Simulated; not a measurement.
# AlN (P6_3mc): V_N-Sr_Al, q = −1, part 2 of 2

One charge state (−1) of a complex in AlN (P6_3mc), run in a cell of 72 host atoms with 1 site emptied and Sr put on another atom's site.

Plane-wave PAW DFT, r2SCAN; relaxation and single points of a defect supercell at fixed charge in a uniform background.

So far: The structure; Relaxing the atoms, r2SCAN.

**2. Relaxing the atoms, r2SCAN (continued)**

Level of this step: plane-wave PAW DFT, r2SCAN; relaxation of all atoms of a defect supercell at fixed charge in a uniform background; PAW set soft_1.

Step by step:

| step | energy less that of the first step (eV) | largest force component (eV/Å) |
| --- | --- | --- |
| 1 | 0.0000 | 9.7888 |
| 2 | -4.8080 | 3.1618 |
| 3 | -6.5408 | 0.4674 |
| 4 | -6.3709 | 0.8653 |
| 5 | -6.6286 | 0.3046 |
| 6 | -6.6533 | 0.0679 |
| 7 | -6.6542 | 0.0316 |
| 8 | -6.6544 | 0.0078 |

Relaxation step 4 was tried and not accepted.

The atoms that moved most (Å, from the sites as typed, ahead of the random displacement, the mean shift of all atoms taken out):

| atom | dx | dy | dz | length |
| --- | --- | --- | --- | --- |
| N63 | -0.002 | -0.013 | 0.340 | 0.340 |
| N58 | 0.268 | -0.131 | -0.127 | 0.324 |
| N66 | 0.011 | 0.297 | -0.123 | 0.322 |
| Sr57 | -0.165 | -0.106 | -0.126 | 0.233 |
| Al34 | 0.042 | -0.140 | -0.024 | 0.148 |
| Al26 | -0.101 | 0.046 | 0.076 | 0.134 |
| Al33 | -0.073 | 0.032 | -0.108 | 0.134 |
| N35 | -0.069 | 0.029 | -0.072 | 0.104 |

The largest force component ends at 0.0078 eV/Å, within the tolerance of 0.02 eV/Å. The energy fell by 6.65 eV, counted from the randomly displaced start.

Neighbours of the ideal centre at the end:

| atom | distance (Å) |
| --- | --- |
| Sr57 | 0.718 |
| Al34 | 2.325 |
| Al26 | 2.396 |
| Al33 | 2.492 |
| N63 | 2.682 |
| N66 | 2.689 |
| N58 | 2.694 |
| N59 | 2.931 |
| Al36 | 2.984 |

**3. Single point on the relaxed structure**

Defect states can disperse in a cell of this size, so the energy is taken again at a 2×2×2 shifted mesh, on the relaxed structure. This run also reports how far each state near the gap is spread, and the spin density at the nuclei.

The sampling is now a 2×2×2 shifted mesh.

Input file qm1_M1.point/input.yaml:

```yaml
crystal:
  checkpoint: "../qm1_M1.relax.run"
  host: checkpoint
total_charge: -1
basis:
  ecutwfc: 500
  xc_grid: 2
hamiltonian:
  xc: r2scan
  pseudopotentials: { kind: paw, paw: { folder: soft_1 } }
kpoints:
  mp_grid: { grid: [2, 2, 2], shift: [0.5, 0.5, 0.5] }
magnetization:
  spin_polarized: true
  initial_magnetization: 1
  spin_locking: { lock_magnetization: hard }
scf:
  occupations: { method: fermi_dirac, width: 0.01 }
  max_iter: 60
output:
  forces: true
  eigenvalues: true
  charged_corrections:
    epsilon: [4.49, 4.49, 4.72]
    static_epsilon: [8.15, 8.15, 9.65]
    defect_position: [0.666667, 0.5, 0.47]
  eigenstates: { localisation: true }
  populations: true
  efg: {}
checkpoint:
  read: "../qm1_M1.relax.run"
  write: "../qm1_M1.point.run"
  compress: false
  write_wavefunctions: false
  write_every: 100000
```

Run with:

```sh
$ dft run input.yaml --threads 4 --pin off --max-ram 15073MiB --backend cpu --events-out ev --progress --plain --runs-dir out
```

Numbers of over 12 decimals in the logs are rounded to 6 here.

The log of the run:

```text
[...]
crystal.checkpoint: the structure is that of <dir>, a `relax` run, at its step 8: its result, under r2scan at a charge of -1 e; 71 atoms read, 0 with a starting moment; crystal.structure_sha256 for this input is
Sr: output.efg is read without spin–orbit coupling, which moves field gradients at and beside such atoms by some per cent and up to a factor of two; PAW files take it under magnetization.noncollinear and magnetization.spin_orbit
[...]
Crystal: 71 atoms, lattice volume = 748.907 Å³
Basis set: ecut = 500 eV, 18913 PW (Γ), exchange–correlation on 144×144×150 points (8 copies of the dense FFT grid, shifted against one another)
Bands: 217, of which v1, the nominal top of the filled ones, is band 146 counted from 1 (145 counted from 0)
Symmetry: 1 space group operations
[...]
k-points: 4 of 8 (time reversal used)
[...]
Stability of the state it starts from, as read at its close in the collinear treatment: not read, because the mixer in use, unlike msr1, does not test its closes by its own steps (another_mixer); its run was given moments
Starting moments: Σ|m| = 1 μB on 71 of 71 sites; this step starts from the density that it was given
[...]
SCF iter   9: F=-36036.415115 eV  HF=-36036.415115 eV  |F-HF|=1.72e-9  |Δ(HF+E_count)|=   1.27e-9  Δρ=7.82e-7 (↑7.82e-7 ↓7.72e-7)  dr2=1.42e-8  dr2_τ=1.11e-10  dr2_m=1.76e-10  M=1.000 μB ∫|m|=1.170 μB  ethr=1.65e-11  ⟨swp⟩=3.0  Hψ=4076  notcnv=0
SCF 1 converged in 9 iterations: F = -36036.415115 eV  dr2 = 1.42e-8
[...]
this state was not tested for a lower state beside it, because the mixer in use, unlike msr1, does not test its closes by its own steps (another_mixer; see scf.mixing.algorithm and scf.lower_state_search)
SCF converged after 9 iterations
Magnetization: 1.0000 μB (146.0000 up, 145.0000 down)
Absolute magnetization: 1.1754 μB (∫|ρ↑−ρ↓|, with the PAW one-centre terms)
[...]
Per-site moments (μB) at R_I (Å): [(0.000165182, 0.777424), (0.000195199, 0.775387), (0.00181262, 0.760424), [... 68 left out ...]
Free energy (F): -36036.415115 eV
[...]
Internal energy: -36036.415115 eV  (E = F + TS)
E sigma→0 (E₀):  -36036.415115 eV
Fermi energy:    11.046404 (↑ 11.059818, ↓ 10.037048) eV
[...]
--- Forces (eV/Å), atoms counted from 1 ---
  atom   1  Al     0.02322790    -0.01327528    -0.03732223
  atom   2  Al    -0.03588042     0.02186650    -0.01932734
  [... 23 atoms left out ...]
  atom  26  Al     0.06022434     0.04029320     0.02721905
  atom  27  N      0.00857043    -0.02430368     0.02066903
  [... 5 atoms left out ...]
  atom  33  Al     0.03131145    -0.02534573    -0.04558674
  atom  34  Al    -0.03687019     0.04045903    -0.00274382
  [... 1 atom left out ...]
  atom  36  Al     0.04655541    -0.01341951    -0.02736470
  [... 20 atoms left out ...]
  atom  57  Sr    -0.02051067    -0.03509683     0.03492405
  atom  58  N      0.08954942    -0.05116362     0.00459607
  atom  59  N     -0.03610065     0.02768761     0.00487925
  [... 3 atoms left out ...]
  atom  63  N     -0.04809662     0.04039741     0.06857766
  [... 2 atoms left out ...]
  atom  66  N      0.08830863     0.00417349     0.01308464
  [... 5 atoms left out ...]
  max |Σ_I F_I| component: 1.84e-2 eV/Å
--- PAW observables at the nuclei: V_zz in 10²¹ V/m², potentials from the cell's mean, atoms counted from 1 ---
  [... 50 lines on atoms farther from the defect left out ...]
  atom  26  Al V_zz =    -1.866710   η = 0.7995   by run symmetry: allowed
            electrostatic potential = -1231.072453 V   contact ρ = 10109.762492 e/Å³   contact ρ_s (e/Å³): all electrons +1.022824, valence +0.985236
  atom  27  N  V_zz =    +1.610601   η = 0.0958   by run symmetry: allowed
[...]
atom  33  Al V_zz =    +1.656324   η = 0.5786   by run symmetry: allowed
[...]
atom  34  Al V_zz =    -1.366414   η = 0.7056   by run symmetry: allowed
[...]
atom  36  Al V_zz =    -1.246296   η = 0.4662   by run symmetry: allowed
[...]
atom  57  Sr V_zz =    +6.471378   η = 0.5433   by run symmetry: allowed
[...]
atom  58  N  V_zz =    -2.846160   η = 0.1936   by run symmetry: allowed
[...]
atom  59  N  V_zz =    +0.301652   η = 0.4045   by run symmetry: allowed
[...]
atom  63  N  V_zz =    -2.330498   η = 0.0589   by run symmetry: allowed
[...]
atom  66  N  V_zz =    -2.781221   η = 0.2029   by run symmetry: allowed
[...]
F Makov-Payne    = n/a  (the rows are of the electrons' constant alone; dft place-levels tells what screens the charge)
[...]
--- Band table (eV; the first three rows and the last of 8) ---
[...]
[... further k-points left out ...]
--- Löwdin populations: 71 sites ---
  site symbol       q [e]    m [muB]
     0     Al      1.8636     0.0037
     1     Al      1.8570     0.0036
  [... 23 atoms left out ...]
    25     Al      2.2870     0.1502
    26      N      6.0445    -0.0020
  [... 5 atoms left out ...]
    32     Al      2.2985     0.3119
    33     Al      2.2896     0.0766
  [... 1 atom left out ...]
    35     Al      1.9549     0.0415
  [... 20 atoms left out ...]
    56     Sr      8.0974     0.0104
    57      N      6.2012    -0.0004
    58      N      6.0583     0.0362
  [... 3 atoms left out ...]
    62      N      6.1751     0.0030
  [... 2 atoms left out ...]
    65      N      6.1998     0.0007
  [... 5 atoms left out ...]
  spilling = 0.009518 (of n_electrons = 291.000000)
```

The job ended after 3.3 min (4 threads of Arm Neoverse V2, shared host; peak memory 4.6 GiB; 13 min of CPU time).

In the SCF lines HF is the Harris–Foulkes energy and dr2 the Hartree energy of the density residual, in eV; the loop may stop once dr2 is under the threshold and the program's other checks hold. Hψ counts applications of the Hamiltonian.

Under r2SCAN at a 2×2×2 shifted mesh the largest force component on this structure is 0.09 eV/Å.

States next to the filling edge at the first k-point, on the run's own zero (eigenstates.tsv). The participation number counts the atoms that a state is spread over, of 71; bands count from 0.

| spin | band | energy (eV) | occupation | participation | largest share on | share |
| --- | --- | --- | --- | --- | --- | --- |
| down | 139 | 6.670 | 1.00 | 34.1 | N58 | 0.07 |
| down | 140 | 6.730 | 1.00 | 36.1 | N66 | 0.06 |
| down | 141 | 7.146 | 1.00 | 8.0 | N66 | 0.27 |
| down | 142 | 7.411 | 1.00 | 4.0 | N63 | 0.48 |
| down | 143 | 7.616 | 1.00 | 5.5 | N58 | 0.32 |
| down | 144 | 8.443 | 1.00 | 9.8 | Al34 | 0.20 |
| down | 145 | 11.638 | 0.00 | 12.6 | Al33 | 0.17 |
| down | 146 | 11.844 | 0.00 | 11.0 | Al34 | 0.17 |
| down | 147 | 12.956 | 0.00 | 49.2 | Sr57 | 0.07 |
| down | 148 | 12.974 | 0.00 | 51.6 | Sr57 | 0.07 |
| down | 149 | 13.073 | 0.00 | 61.7 | Sr57 | 0.05 |
| up | 140 | 6.720 | 1.00 | 35.4 | N66 | 0.06 |
| up | 141 | 7.113 | 1.00 | 9.5 | N66 | 0.25 |
| up | 142 | 7.399 | 1.00 | 4.3 | N63 | 0.46 |
| up | 143 | 7.604 | 1.00 | 5.7 | N58 | 0.33 |
| up | 144 | 8.133 | 1.00 | 12.0 | Al34 | 0.16 |
| up | 145 | 10.459 | 1.00 | 10.5 | Al33 | 0.20 |
| up | 146 | 11.691 | 0.00 | 11.5 | Sr57 | 0.16 |
| up | 147 | 12.757 | 0.00 | 31.2 | Al26 | 0.09 |
| up | 148 | 12.921 | 0.00 | 41.7 | Sr57 | 0.09 |
| up | 149 | 13.020 | 0.00 | 61.5 | Sr57 | 0.04 |
| up | 150 | 13.161 | 0.00 | 54.6 | Sr57 | 0.05 |

Under r2SCAN at the first k-point of a 2×2×2 shifted mesh, the highest filled state is spin up, spread over 11 of 71 atoms, and the lowest empty one, 1.18 eV above it, is spin down, spread over 13 of 71 atoms.

Löwdin populations of the atoms near the centre, and their excess over far atoms of the same element, which can also hold differences between inequivalent host sites (the log counts sites from 0):

| atom | distance from the centre (Å) | electrons | excess |
| --- | --- | --- | --- |
| Sr57 | 0.72 | 8.097 | - |
| Al34 | 2.33 | 2.290 | 0.419 |
| Al26 | 2.40 | 2.287 | 0.416 |
| Al33 | 2.49 | 2.299 | 0.428 |
| N63 | 2.68 | 6.175 | 0.096 |
| N66 | 2.69 | 6.200 | 0.121 |
| N58 | 2.69 | 6.201 | 0.122 |
| N59 | 2.93 | 6.058 | -0.020 |

The largest moments in the atoms' spheres: N32 0.05, Al33 0.04, Sr57 0.04, N35 0.03, N59 0.03, N39 0.03 μB.

Contact couplings A = (2/3) μ0 ge μB gN μN ρs / (2S h), for each element's most abundant magnetic isotope:

| atom | isotope | distance from the centre (Å) | contact spin density (e/Å³) | A (MHz) |
| --- | --- | --- | --- | --- |
| Al33 | 27Al | 2.49 | 2.08 | 359.4 |
| Al26 | 27Al | 2.40 | 1.02 | 176.7 |
| Al34 | 27Al | 2.33 | -0.250 | -43.2 |
| N32 | 14N | 3.33 | 0.608 | 29.1 |
| N39 | 14N | 3.25 | 0.425 | 20.4 |
| N59 | 14N | 2.93 | 0.411 | 19.7 |
| N35 | 14N | 3.76 | 0.407 | 19.5 |
| Al37 | 27Al | 5.30 | 0.0895 | 15.5 |
| Al44 | 27Al | 4.25 | 0.0614 | 10.6 |
| Al61 | 27Al | 4.82 | 0.0532 | 9.2 |

From the caveats of place-levels on the r2SCAN run of this state at a 2×2×2 shifted mesh, each cut to its opening words:

- charge −1 (1 μB): flagged: stability check not made

**4. What came out**

* charge: −1
* total moment: 1.00 μB, locked in the input
* energy gained in the first finished relaxation of this state as set up: 6.65 eV, from the randomly displaced start
* largest displacement from the ideal sites: 0.34 Å
* atoms nearest to the centre: Sr 0.72, Al 2.33, Al 2.40, Al 2.49, N 2.68, N 2.69, N 2.69 Å
* correction by place-levels, image charge and alignment (r2SCAN): 0.09 eV
* highest filled state at the first k-point: spin up, spread over 11 of 71 atoms
* lowest empty state at the first k-point: 1.18 eV above it, spin down, spread over 13 of 71 atoms
* largest contact hyperfine coupling: 359 MHz (27Al, Al33)

What this shows: At charge −1 the cell relaxes by 6.65 eV from its start (a figure that depends in part on that start) in its first finished relaxation; after the last one (r2SCAN) atoms stand up to 0.34 Å from the ideal sites; at the first k-point the highest filled state is spread over 11 of 71 atoms and the lowest empty one lies 1.18 eV above it. place-levels (r2SCAN) holds charge −1 at 1 μB, and puts (0/−1) at 4.08 eV above the valence top, with a gap of 4.88 eV. The energy fell by 6.654 eV from the randomly displaced start; against the sites as typed, N63 ends farthest off, by 0.34 Å, once the mean shift is taken out. Against a neutral run at the same places, place-levels reads the difference in charge as narrow (1.62 Å where it is widest against the cell, wide from 1.72 Å); the carrier so read can be that of either run. Keep in mind: r2SCAN makes the gap too small and tends to spread out bound carriers.

[Logs are printed without paths, hosts, clocks, repeated set-up lines and the standing remarks that a program may print on its own settings, such as how far it seeks lower states.]

[Hosts, paths, dates, database ids (printed as entryN), source tags and the programs' standing remarks are cut or masked in the printed files.]

[A defect's name tells the site on which it was built; relaxed atoms can leave that site.]

[For some hosts the program warned that the k-mesh of the response run may be too coarse for force constants and the static dielectric constant; such warnings are not shown here.]
